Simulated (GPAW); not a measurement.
# How TiS2 absorbs and reflects light, part 2 of 2

Aim: the dielectric function of TiS2, and the optical constants that follow from it. The cell comes from an older database entry, whose edges can differ from later determinations, mostly by under a per cent.

GPAW 26.7.0; DFT, PBE, plane-wave PAW (GPAW data sets), scalar-relativistic, RPA, optical limit.

So far. Step 2 (Ground state): There are states at the Fermi level within the smearing, so the occupations stay smeared and the carriers get a Drude term.

The database entry behind the starting cell is an old determination (1949), so it need not match the best structure at ambient conditions.

**4. Dielectric function, RPA**

Local fields let the induced charge screen the field inside the cell, which as a rule lowers ε, most along directions where the density is uneven.

This step: DFT, PBE, plane-wave PAW (GPAW data sets), scalar-relativistic, RPA, optical limit (GPAW 26.7.0).

File df.py:

```python
from gpaw.response.df import DielectricFunction

df = DielectricFunction('full.gpw', frequencies={'type': 'nonlinear', 'domega0': 0.03, 'omega2': 8},
                        ecut=50,
                        eta=0.15,
                        nbands=40,
                        rate=0.05,
                        txt='df.txt')
for direction in ['x', 'z']:
    df.get_dielectric_function(xc='RPA', direction=direction, filename=f'df_{direction}.csv')
```

Launch:

```console
OMP_NUM_THREADS=1 python df.py
```

Numbers of over 12 decimals in the logs are rounded to 6 here.

The log of the run:

```text
Using integrator: PointIntegrator
NonLinearFrequencyDescriptor(from 0.000 to 88.070 eV, 529 points)
Nonperiodic BCs:  [False False False]
Using integrator: PointIntegrator
NonLinearFrequencyDescriptor(from 0.000 to 88.070 eV, 529 points)
Nonperiodic BCs:  [False False False]
Using integrator: PointIntegrator

Calculating chi0 body with:
    Ground state adapter containing:
    Number of spins: 1
    Number of kpoints: 864
    Number of irreducible kpoints: 100
    Number of completely occupied states: 9
    Number of partially occupied states: 14

    Linear response parametrization:
    q_c: [0.0, 0.0, 0.0]
    Number of frequency points: 529
    Planewave cutoff: 50.0
    Number of bands: 40
    Number of planewaves: 37
    Broadening (eta): 0.15

Integrating chi0 body.

Symmetries of q_c:
    Direct symmetries (Uq -> q): 12
    Indirect symmetries (TUq -> q): 0
In total 12 allowed symmetries.

100 groups of equivalent kpoints. 88.425926% reduction.

Integral kind: spectral function

Calculating chi0 optical extensions with:
    Ground state adapter containing:
    Number of spins: 1
    Number of kpoints: 864
    Number of irreducible kpoints: 100
    Number of completely occupied states: 9
    Number of partially occupied states: 14

    Linear response parametrization:
    Number of frequency points: 529
    Planewave cutoff: 50.0
    Number of bands: 40
    Number of planewaves: 37
    Broadening (eta): 0.15
Integrating chi0 head and wings.

Symmetries of q_c:
    Direct symmetries (Uq -> q): 12
    Indirect symmetries (TUq -> q): 0
In total 12 allowed symmetries.

100 groups of equivalent kpoints. 88.425926% reduction.

Integral kind: spectral function wings

Calculating drude chi0 with:
    Number of frequency points:529
    Plasma frequency decay rate: 0.05 eV

    Ground state adapter containing:
    Number of spins: 1
    Number of kpoints: 864
    Number of irreducible kpoints: 100
    Number of completely occupied states: 9
    Number of partially occupied states: 14

Symmetries of q_c:
    Direct symmetries (Uq -> q): 12
    Indirect symmetries (TUq -> q): 0
In total 12 allowed symmetries.

100 groups of equivalent kpoints. 88.425926% reduction.

Integral kind: intraband
Plasma frequency:
[[0.62-0.j 0.  +0.j 0.  +0.j]
 [0.  +0.j 0.62-0.j 0.  +0.j]
 [0.  +0.j 0.  -0.j 0.59-0.j]]
```

The job ended after 22 s (1 thread of Arm Neoverse V2, shared host; peak memory 0.26 GiB).

Some rows of df_x.csv (energy; Re and Im without local fields; Re and Im with them):

```text
0.000000, 178.056928, -0.000000, 176.858492, -0.000000
0.429336, 25.487899, 9.480572, 24.223056, 9.112969
0.878195, 23.657639, 10.881854, 22.429810, 10.334192
1.347938, 17.397402, 18.070180, 16.703782, 16.727284
1.840057, 1.516419, 17.851142, 1.920431, 17.449657
2.356191, 2.011767, 9.327288, 1.828998, 9.462357
2.898142, 5.794174, 7.119715, 5.206736, 6.971763
3.467895, 5.272902, 9.232864, 4.546318, 8.700565
4.067647, 3.148229, 9.906870, 2.938697, 9.076827
4.699832, -1.228624, 9.625287, -0.826752, 9.257067
5.367152, -1.830061, 5.962764, -1.788726, 5.989748
6.072622, -1.520240, 4.446510, -1.744035, 4.470835
6.819608, -0.761556, 2.168356, -1.062286, 2.120717
7.611886, 1.278708, 1.723572, 0.797755, 1.701941
8.453705, 2.510376, 2.615397, 1.676736, 2.394263
9.349861, 2.056718, 4.531602, 1.223541, 3.654031
10.305790, -0.580873, 4.395942, -0.757861, 3.399998
11.327680, -0.605005, 4.142185, -0.330125, 2.529304
12.422601, -1.165159, 2.973202, -0.244384, 1.997474
13.598673, -1.324843, 2.418761, -0.071267, 1.861124
```

The Im ε has structure finer than the step of the table below, so its rows give means over 0.5 eV, whole bins alone (the curve runs from 0.305 to 14.0 eV). Peaks (eV: height): E ∥ x 0.56: 11.5, 1.59: 21.5, 4.24: 9.90, 10.03: 4.05; E ∥ z 1.14: 5.48, 5.51: 3.98, 6.99: 3.52, 9.15: 5.78.

Sum at mesh points, not converged in k. The Im ε by photon energy; means over each step:

```
photon energy (eV)  E ∥ x  E ∥ z
               1.0   13.1   4.41
               1.5   19.1   5.08
               2.0   13.8   3.60
               2.5   7.94   2.70
               3.0   7.40   2.60
               3.5   8.92   3.19
               4.0   9.35   3.45
               4.5   9.53   3.47
               5.0   7.54   3.49
               5.5   5.56   3.89
               6.0   4.61   3.54
               6.5   3.05   2.97
               7.0   1.88   3.37
               7.5   1.67   2.86
               8.0   2.09   3.22
               8.5   2.52   4.59
               9.0   3.36   5.61
               9.5   3.72   5.58
              10.0   3.90   4.52
              10.5   2.87   3.28
              11.0   2.49   2.95
              11.5   2.36   2.93
              12.0   2.11   2.36
              12.5   1.95   2.34
              13.0   1.82   2.18
              13.5   1.83   2.04
```

Values under 1 per cm are given as 1; sum at mesh points, not converged in k. The absorption coefficient by photon energy:

```
photon energy (eV)  E ∥ x (1/cm)  E ∥ z (1/cm)
             0.492         56082          9387
             1.010         1.6e5         76242
             1.486         3.5e5         1.6e5
             1.985         5.0e5         1.5e5
             2.508         4.6e5         1.6e5
             3.018         4.3e5         1.8e5
             3.510         5.8e5         2.5e5
             3.980         7.3e5         3.0e5
             4.516         9.5e5         3.7e5
             4.981         1.1e6         4.1e5
             5.515         1.1e6         5.4e5
             6.021         1.1e6         5.8e5
             6.494         1.1e6         5.0e5
             6.985         8.2e5         6.5e5
             7.496         5.8e5         5.8e5
             8.026         6.5e5         6.5e5
             8.516         6.9e5         8.9e5
             9.023         9.8e5         1.3e6
             9.483         1.2e6         1.5e6
            10.026         1.4e6         1.6e6
            10.519         1.4e6         1.4e6
            11.029         1.3e6         1.4e6
            11.479         1.4e6         1.4e6
            12.023         1.3e6         1.4e6
            12.504         1.3e6         1.4e6
            13.000         1.3e6         1.4e6
            13.512         1.3e6         1.4e6
```

The Im ε, E ∥ x has structure finer than the step of the table below, so its rows give means over 0.5 eV, whole bins alone (the curve runs from 0.305 to 14.0 eV). Peaks (eV: height): without local fields 0.56: 12.0, 1.59: 22.7, 4.24: 10.7, 10.03: 5.35; with local fields 0.56: 11.5, 1.59: 21.5, 4.24: 9.90, 10.03: 4.05.

Sum at mesh points, not converged in k. Table of Im ε, E ∥ x by photon energy; means over each step:

```
photon energy (eV)  without local fields  with local fields
               1.0                  13.8               13.1
               1.5                  20.3               19.1
               2.0                  14.0               13.8
               2.5                  7.85               7.94
               3.0                  7.58               7.40
               3.5                  9.49               8.92
               4.0                  10.2               9.35
               4.5                  10.1               9.53
               5.0                  7.66               7.54
               5.5                  5.53               5.56
               6.0                  4.58               4.61
               6.5                  3.08               3.05
               7.0                  1.90               1.88
               7.5                  1.69               1.67
               8.0                  2.14               2.09
               8.5                  2.77               2.52
               9.0                  3.96               3.36
               9.5                  4.65               3.72
              10.0                  5.10               3.90
              10.5                  3.85               2.87
              11.0                  3.97               2.49
              11.5                  3.86               2.36
              12.0                  3.35               2.11
              12.5                  2.89               1.95
              13.0                  2.60               1.82
              13.5                  2.41               1.83
```

The reflectivity at normal incidence has structure finer than the step of the table below, so its rows give means over 0.5 eV, whole bins alone (the curve runs from 0.305 to 14.0 eV). Peaks (eV: height): E ∥ x 1.63: 50.3, 4.70: 42.9, 10.31: 31.5; E ∥ z 1.08: 28.8, 3.59: 20.1, 6.99: 18.0, 9.89: 32.7, 11.71: 27.7.

Sum at mesh points, not converged in k. The reflectivity at normal incidence by photon energy; means over each step:

```
photon energy (eV)  E ∥ x (%)  E ∥ z (%)
               1.0       45.4       28.2
               1.5       48.5       25.1
               2.0       45.1       19.7
               2.5       33.7       16.7
               3.0       30.5       17.6
               3.5       34.3       19.5
               4.0       36.4       19.1
               4.5       40.2       18.6
               5.0       42.0       18.6
               5.5       40.3       19.7
               6.0       39.6       18.1
               6.5       40.5       15.7
               7.0       28.7       17.4
               7.5       12.9       15.2
               8.0       11.9       17.2
               8.5       13.5       22.4
               9.0       18.6       26.8
               9.5       22.1       29.9
              10.0       26.9       32.0
              10.5       29.6       29.3
              11.0       23.6       24.0
              11.5       25.0       25.3
              12.0       23.7       24.3
              12.5       23.0       22.0
              13.0       21.1       21.9
              13.5       20.8       20.9
```

Sum at mesh points, not converged in k. Loss function −Im 1/ε at q → 0 against energy loss; read off at these points:

```
energy loss (eV)   E ∥ x   E ∥ z
           0.500  0.0178  0.0153
           0.750  0.0176  0.0248
           1.000  0.0226  0.0440
           1.250  0.0301  0.0686
           1.500  0.0340  0.0879
           1.750  0.0489   0.116
           2.000  0.0768   0.101
           2.250  0.0944   0.114
           2.500   0.120   0.120
           2.624   0.137  0.0946
           2.750   0.110  0.0805
           3.000  0.0890  0.0901
           3.250  0.0872  0.0823
           3.500  0.0898  0.0877
           3.750  0.0921   0.107
           4.000   0.101   0.113
           4.250  0.0973   0.119
           4.500   0.103   0.124
           4.750   0.112   0.131
           5.000   0.128   0.125
           5.250   0.144   0.132
           5.500   0.168   0.145
           5.750   0.185   0.162
           6.000   0.190   0.185
           6.250   0.208   0.188
           6.500   0.250   0.175
           6.750   0.338   0.155
           7.000   0.476   0.173
           7.250   0.622   0.194
           7.500   0.541   0.177
           7.750   0.403   0.149
           8.000   0.364   0.148
           8.250   0.324   0.131
           8.500   0.272   0.120
           8.750   0.240   0.140
           9.000   0.251   0.151
           9.250   0.252   0.166
           9.500   0.247   0.170
           9.750   0.259   0.189
          10.000   0.248   0.223
          10.250   0.267   0.245
          10.500   0.336   0.305
          10.750   0.410   0.348
          11.000   0.399   0.332
          11.250   0.382   0.344
          11.500   0.418   0.328
          11.750   0.450   0.357
          12.000   0.465   0.432
          12.250   0.488   0.436
          12.500   0.501   0.421
          12.750   0.540   0.439
          13.000   0.549   0.460
          13.250   0.545   0.468
          13.425   0.560   0.485
          13.500   0.554   0.501
          13.599   0.536   0.505
          13.750   0.525   0.487
```

At chosen wavelengths:

```
wavelength (nm)   n x    k x  R (%) x   1/α x   n z    k z  R (%) z   1/α z
           1550  4.66  0.891     43.2  138 nm  3.17  0.474     28.0  260 nm
           1064  4.38  1.735     45.2   49 nm  2.90  0.937     27.9   90 nm
            633  2.72  2.545     46.4   20 nm  2.30  0.757     19.8   67 nm
            450  2.43  1.262     27.2   28 nm  2.25  0.507     16.8   71 nm
            405  2.71  1.427     31.4   23 nm  2.25  0.595     17.6   54 nm
            308  2.48  1.808     35.5   14 nm  2.21  0.750     18.6   33 nm
            193  0.98  1.677     41.9  9.2 nm  1.82  0.793     15.2   19 nm
```

In reflection the computed colour is faintly yellow: x = 0.342, y = 0.356, luminous reflectivity 29 %.

**5. What came out**

**Reading.** At this level (PBE, RPA) TiS2 is a metal. The mesh is too coarse to trust the carriers' weight, the reflectivity or the colour to better than tens of per cent. In reflection the computed colour is faintly yellow: x = 0.342, y = 0.356, luminous reflectivity 29 %. The carriers' damping of 0.05 eV is typed, not computed; it shapes the response at the lowest energies. The run has no spin polarisation; magnetic order or correlation, untested here, could change the spectrum. In this version of GPAW the matrix elements of the optical limit are incomplete, which can lower ε − 1 by up to a tenth where first-row anions or d states rule, and shift it by more in d metals. GPAW's carrier term has the form −ωp²/(ω + i·rate)², which damps like twice the rate and fails at low energy, so the curves leave the lowest energies out. The sum runs over mesh points 0.18 Å⁻¹ apart with no interpolation, so peaks are partly noise of the mesh, and the Drude plasma energy, a sum over the Fermi surface, isn't converged.

[Machine, clock and banner lines and Python warnings are left out of the logs.]

[Logs are printed without paths, hosts, clocks, repeated set-up lines and the standing remarks that a program may print on its own settings, such as how far it seeks lower states.]

[Hosts, paths, dates, database ids (printed as entryN), source tags and the programs' standing remarks are cut or masked in the printed files.]
